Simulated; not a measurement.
# From PBE to G0W0: BaZrO3 (Pm-3m), part 2 of 2

Aim: the quasiparticle gap of BaZrO3 (Pm-3m), starting from PBE.

PBE, then G0W0 on it, plane waves, PAW. Known limits of the many-body steps: finite bands, screening cutoff and k mesh; no spin-orbit coupling in G0W0.

So far. Step 2 (Bands along the symmetry lines): Over mesh and path the gap is 3.240 eV, from k = (0.500, 0.500, 0.500) to k = Γ. The least direct gap found is 3.436 eV, at k = Γ. The pressure in this cell is 4 GPa; the cell is kept. Step 3 (The quasiparticle correction): Over 8 of 10 irreducible mesh points the G0W0 gap is 4.728 eV, from k = (-0.500, -0.500, -0.500) to k = Γ. The PBE gap of this run on the mesh is 3.234 eV.

In doubt: masses and optical values from hybrid runs of this build are listed as unsure (in some of the runs), which bears on the screening that GW takes from such a start.

## (4) Spin-orbit coupling in PBE

This run has two-component orbitals with spin-orbit coupling.

This step: DFT, PBE with spin-orbit coupling, plane waves, PAW.

input.yaml reads:

```yaml
crystal:
  lattice:
    - [4.19134, 0.0, 0.0]
    - [0.0, 4.19134, 0.0]
    - [0.0, 0.0, 4.19134]
  atoms:
    - { symbol: Ba, position: [0.0, 0.0, 0.0] }
    - { symbol: Zr, position: [0.5, 0.5, 0.5] }
    - { symbol: O, position: [0.0, 0.5, 0.5] }
    - { symbol: O, position: [0.5, 0.0, 0.5] }
    - { symbol: O, position: [0.5, 0.5, 0.0] }
kpoints:
  mp_grid: { grid: [6, 6, 6] }
  band_path:
    path: [[0.0, 0.0, 0.0], [0.0, 0.5, 0.0], [0.5, 0.5, 0.0], [0.5, 0.5, 0.5]]
    npoints: 1
hamiltonian:
  xc: pbe
scf:
  occupations: { method: fixed }
  n_extra_bands: 10
magnetization:
  noncollinear: true
  spin_orbit: true
output:
  eigenvalues: true
  forces: true
  stress: true
```

Launch:

```bash
$ dft run input.yaml --threads 3 --pin off --max-ram 64512MiB --backend cuda --events-out ev --progress --plain --runs-dir out --devices 1 --max-vram 24GiB  # rebuilt from the run's record
```

Numbers of over 12 decimals in the logs are rounded to 6 here.

The log of the run:

```text
[...]
GPUs: using 1 of 1 available (devices: 1).
[...]
non-collinear run that drives no moment, with spin-orbit: no starting moment large enough to seed its density (crystal.atoms[].spin), no starting occupations that ask for one, no magnetisation constraint and no magnetic field, so the semilocal B_xc is pinned to zero
[...]
GPU FFT provider: cuFFT
GPU libraries: cuBLAS 13.8.2, cuFFT 12.4.0, cuSOLVER 12.3.4
Crystal: 5 atoms, lattice volume = 73.631 Å³
Basis set: ecut = 420 eV, 1419 PW (Γ), exchange–correlation on 60×60×60 points (8 copies of the dense FFT grid, shifted against one another)
Bands: 50, of which v1, the nominal top of the filled ones, is band 40 counted from 1 (39 counted from 0)
Symmetry: 48 space group operations + 48 with time reversal
[...]
k-points: 20 of 216
Projection manifold: j_resolved (fully-relativistic pseudo-atomic orbitals)
[...]
GPU buffer pool allocated for 27000 grid points (all kernels)
[...]
SCF iter   1: F=—  HF=-11850.371343 eV  |F-HF|=—  |Δ(HF+E_count)|=         —  Δρ=4.90e-2  dr2=1.23e0  dr2_m=0.00e0 (ungated)  ethr=3.10e-3  |M|=0.00e0 ∫|m|=0.00e0 μB  |m|>n=0.0e0 m-floor=0.0e0 τ_xc=0.0e0  β_m=0.30  ⟨swp⟩=6.0  Hψ=2231  notcnv=0  defer=96
[...]
spin=Noncollinear: Resta preconditioning applied to the charge; magnetization (m_x, m_y, m_z) channels mix plain (no charge-response kernel on spin).
SCF iter   2: F=—  HF=-11850.278947 eV  |F-HF|=—  |Δ(HF+E_count)|=   9.24e-2  Δρ=3.12e-2  dr2=5.73e-1  dr2_m=0.00e0 (ungated)  ethr=3.07e-3  |M|=0.00e0 ∫|m|=0.00e0 μB  |m|>n=0.0e0 m-floor=0.0e0 τ_xc=0.0e0  β_m=0.57  ⟨swp⟩=1.9  Hψ=634  notcnv=0  defer=86
[...]
SCF iter   8: F=-11850.289620 eV  HF=-11850.289620 eV  |F-HF|=5.51e-9  |Δ(HF+E_count)|=   3.29e-7  Δρ=3.66e-6  dr2=7.74e-9  dr2_m=0.00e0 (ungated)  ethr=2.50e-10  |M|=0.00e0 ∫|m|=0.00e0 μB  |m|>n=0.0e0 m-floor=0.0e0 τ_xc=0.0e0  ⟨swp⟩=14.7  Hψ=3025  notcnv=0
SCF 1 converged in 8 iterations: F = -11850.289620 eV  dr2 = 7.74e-9
[...]
concurrent solve slots: 2 of 3 are kept, ahead of what memory takes: no pass of the eigensolver takes more rounds on 2
[...]
SCF converged after 8 iterations
Magnetization: |M| = 0.0000 μB,  M = (+0.0000, +0.0000, +0.0000) μB
Absolute magnetization: 0.0000 μB (∫|m|)
  site 0: m = (+0.0000, +0.0000, +0.0000) μB, |m| = 0.0000 μB  (R = 1.22 Å)
  site 1: m = (+0.0000, +0.0000, +0.0000) μB, |m| = 0.0000 μB  (R = 0.86 Å)
  site 2: m = (+0.0000, +0.0000, +0.0000) μB, |m| = 0.0000 μB  (R = 0.86 Å)
  site 3: m = (+0.0000, +0.0000, +0.0000) μB, |m| = 0.0000 μB  (R = 0.86 Å)
  site 4: m = (+0.0000, +0.0000, +0.0000) μB, |m| = 0.0000 μB  (R = 0.86 Å)
Free energy (F): -11850.289620 eV
[...]
Internal energy: -11850.289620 eV  (E = F + TS)
E sigma→0 (E₀):  -11850.289620 eV
Fermi energy:    9.834657 eV
[...]
--- Stress (GPa, compression-positive) ---
        4.044606      -0.000000       0.000000
       -0.000000       4.044606       0.000000
        0.000000       0.000000       4.044606
  P = ⅓ Tr σ = 4.0446 GPa (40.446 kbar)
--- Band table (eV; the first three rows and the last of 20) ---
  k-point 0: bands = [... 36 lower, 9.6749, 9.6749, 9.6749, 9.6749, 13.0443, 13.0443, 13.0443, 13.0443, ... 6 higher]
  k-point 1: bands = [... 36 lower, 9.5065, 9.5065, 9.5907, 9.5907, 13.1498, 13.1498, 13.6399, 13.6399, ... 6 higher]
  k-point 2: bands = [... 36 lower, 9.3936, 9.3936, 9.4863, 9.4863, 13.3333, 13.3333, 14.8354, 14.8354, ... 6 higher]
  k-point 19: bands = [... 36 lower, 9.8347, 9.8347, 9.8347, 9.8347, 15.8859, 15.8859, 15.8859, 15.8859, ... 6 higher]
```

Run time: 4 s. Hardware: 1 × NVIDIA H100 80GB HBM3 (shared by 3 runs) with 3 threads of AMD EPYC 7R13 (Zen 3), shared host; peak memory 1 GiB.

This step gave:

```
pressure             : 4.045 GPa
gap                  : 3.210 eV
valence top at       : R
conduction bottom at : Γ
least direct gap     : 3.369 eV
```

Over mesh and listed points the gap is 3.210 eV, from k = (0.500, 0.500, 0.500) to k = Γ. The least direct gap found is 3.369 eV, at k = Γ. The pressure in this cell is 4 GPa; the cell is kept. PBE+SOC against PBE: 3.210 − 3.240 = −0.030 eV, with the same mesh, set of files (read in its fully relativistic form for the spin-orbit run) and cutoff, and both edges at the same k points. The spin-orbit run sees mesh and listed points alone, so its gap is an upper bound: the coupling can move an edge off these points, and the change over the zone, its sign included where it is small, is not known.

## (5) The runs together

Each gap is the least one over the points named; times are wall times on shared hosts, not benchmarks. A G0W0 time includes the run's own self-consistent start. Runs with listed points see these and the mesh alone, so an edge that moves elsewhere is missed. Rows marked * are further runs, not shown as steps, whose inputs differ from the G0W0 step on the same start in the columns given; solver thresholds can differ too. Symmetry makes (0.500, 0.500, 0.500) and (-0.500, -0.500, -0.500) one point.

| level | mesh | files, cutoff | bands summed, screening | points | gap (eV) | valence top | conduction bottom | least direct gap (eV) | time |
| --- | --- | --- | --- | --- | --- | --- | --- | --- | --- |
| PBE | 6×6×6 | soft_2 PAW, 420 eV | - | mesh and path | 3.240 | (0.500, 0.500, 0.500) | Γ | 3.436 | 6.6 s |
| PBE+SOC | 6×6×6 | soft_2 PAW, 420 eV | - | mesh and listed points | 3.210 | (0.500, 0.500, 0.500) | Γ | 3.369 | 4 s |
| G0W0@PBE* | 4×4×4 | soft_2 PAW, 420 eV | 97, 60 eV | 8 of 10 irreducible mesh points | 4.677 | (-0.500, -0.500, -0.500) | Γ | 4.857 | 7 s |
| G0W0@PBE* | 4×4×4 | soft_2 PAW, 420 eV | 239, 120 eV | 8 of 10 irreducible mesh points | 4.619 | (-0.500, -0.500, -0.500) | Γ | 4.840 | 14 s |
| G0W0@PBE | 4×4×4 | soft_2 PAW, 420 eV | 492, 200 eV | 8 of 10 irreducible mesh points | 4.728 | (-0.500, -0.500, -0.500) | Γ | 4.978 | 14 s |
| G0W0@PBE* | 4×4×4 | soft_2 PAW, 420 eV | 239, 120 eV, plasmon pole | 8 of 10 irreducible mesh points | 4.586 | (-0.500, -0.500, -0.500) | Γ | 4.802 | 9.7 s |

## (6) Results

| Item | Value |
| --- | --- |
| PBE gap over mesh and path | 3.240 eV, from k = (0.500, 0.500, 0.500) to k = Γ |
| G0W0@PBE gap over 8 of 10 irreducible mesh points | 4.728 eV, from k = (-0.500, -0.500, -0.500) to k = Γ |
| PBE+SOC gap over mesh and listed points | 3.210 eV |
| GW settings | 4×4×4 mesh, 472 empty bands, screening to 200 eV |
| known limits | finite bands, screening cutoff and k mesh; no spin-orbit coupling in G0W0 |

In words: Over 8 of 10 irreducible mesh points the G0W0 gap is 4.728 eV, from k = (-0.500, -0.500, -0.500) to k = Γ. The PBE gap of this run on the mesh is 3.234 eV. The two states that bound the G0W0 gap lie that far apart at the start, so the correction of the gap is 4.728 − 3.234 = +1.494 eV. The valence state moves by 9.070 − 9.833 = −0.763 eV and the conduction state by 13.798 − 13.067 = +0.731 eV, on the run's own scale; with 97 bands the edge states move by −0.218 and +1.225 eV, so the split between the edges depends on the bands and cutoff. Both edges that PBE shows over mesh and path lie at k points where levels were corrected. Levels at other points were not corrected, so a lower G0W0 gap elsewhere in the zone is not ruled out. From 97 bands and 60 eV to 492 bands and 200 eV the gap moves by 4.728 − 4.677 = +0.051 eV (rung by rung 4.677, 4.619, 4.728 eV); bands and screening cutoff rise together, so their parts are not told apart. The gap turns back along the series (4.677, 4.619, 4.728 eV), so no line is drawn and the limit is not known. With the plasmon pole model in place of the contour deformation model and all else as in the G0W0@PBE row with 239 bands, the gap differs by 4.586 − 4.619 = −0.033 eV. G0W0 on other starts in this series, not shown as steps and not all at these settings: 4.796 eV on r2SCAN (4×4×4, soft_2 PAW, 239 bands, 120 eV) and 5.188 eV on HSE06 (4×4×4, soft_2 PAW, 239 bands, 120 eV). PBE+SOC against PBE: 3.210 − 3.240 = −0.030 eV, with the same mesh, set of files (read in its fully relativistic form for the spin-orbit run) and cutoff, and both edges at the same k points. The spin-orbit run sees mesh and listed points alone, so its gap is an upper bound: the coupling can move an edge off these points, and the change over the zone, its sign included where it is small, is not known. What spin-orbit coupling does to the G0W0 levels was not computed, so no sum with the G0W0 gap is formed. The G0W0 runs are scalar-relativistic. This is the ideal cubic cell; tilts or off-centring, which many perovskites show locally, are not in it. No pair of G0W0 runs that differ in the mesh alone is shown (4×4×4 is a supercell whose nearest images lie 17 Å apart), so the error from the mesh is not known here. G0W0@PBE runs of this series with other atomic data on the same mesh, not shown as steps, give 4.616 eV (hard PAW, 930 eV, 239 bands, screening to 120 eV; the table's row with the same empty bands and screening cutoff has 4.619 eV); where bands and cutoffs differ too, the part of the files is not isolated.

[Paths, hosts, dates, memory and timing lines, banners, echoed tables and standing remarks are left out of the program output.]

[Logs are printed without paths, hosts, clocks, repeated set-up lines and the standing remarks that a program may print on its own settings, such as how far it seeks lower states.]

[Runs of the session that timed out or met a known fault of the program may be left out.]

[Cells called generated may have been cut or substituted from an entry of the Crystallography Open Database or the Materials Project.]

[Hosts, paths, dates, database ids (printed as entryN), source tags and the programs' standing remarks are cut or masked in the printed files.]

[Where an RPA ε∞ is given, it is that of the G0W0 mesh and is not shown converged in it. Names of k-points follow the symmetry that the program found, which can be lower than the space group named. Band edges on a path are those of the sampled points; other points can move an edge, and change direct to indirect where valleys lie close.]

[Hybrid gaps are those of their k-mesh and are not shown converged in it.]
